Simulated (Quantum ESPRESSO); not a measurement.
Entries from a set of simulations; values are calculated unless marked as measured.

```xyz
4
Lattice="3.710 0.000 0.000 -1.855 3.213 0.000 0.000 0.000 5.691" Properties=species:S:1:pos:R:3 pbc="T T T" subject="MnAs: where do free moments turn?" method="LDA; plane waves with GBRV 1.5 LDA potentials, no spin-orbit coupling (and 1 further level or step)" program="Quantum ESPRESSO 7.5" settings_of_one_run="GBRV 1.5 LDA, potential files As: as_lda_v1.uspp.F.UPF, Mn: mn_lda_v1.5.uspp.F.UPF, cutoff 462.59 eV, 6×6×3 k-mesh, 56 bands, fermi-dirac occupations, smearing width 0.1 eV, SCF threshold 8.00e-9, starting moments 3.5 3.5 0 0 μB" cost="5 runs, 23 min in all on 4 MPI ranks of Intel Xeon Platinum 8223CL at 3.00GHz (Skylake/Cascade Lake), shared host (the runs of this entry)" notes="The database entry behind the starting cell differs from later determinations by our own check (0.1 to 0.3 % short, probably kX units). Without spin–orbit coupling only the angles between moments matter. The cell holds only so many moments, so longer spirals cannot form in it." lowest_start="collinear parallel and random 2" its_final_state="ferromagnetic" its_moments="2.90 μB" its_net_moment="5.80 μB a cell"
Mn    0.000    0.000    0.000
Mn    0.000    0.000    2.845
As    0.000    2.142    1.423
As    1.855    1.071    4.268
```

[Logs and program files are shortened in this print: banners, set-up blocks, solver, clock and traceback lines can be left out without a mark of their own.]

[Logs are printed without paths, hosts, clocks, repeated set-up lines and the standing remarks that a program may print on its own settings, such as how far it seeks lower states.]

[Hosts, paths, dates, database ids (printed as entryN), source tags and the programs' standing remarks are cut or masked in the printed files.]

[Where a cell is said to come from a database of computed structures, the database is the Materials Project.]
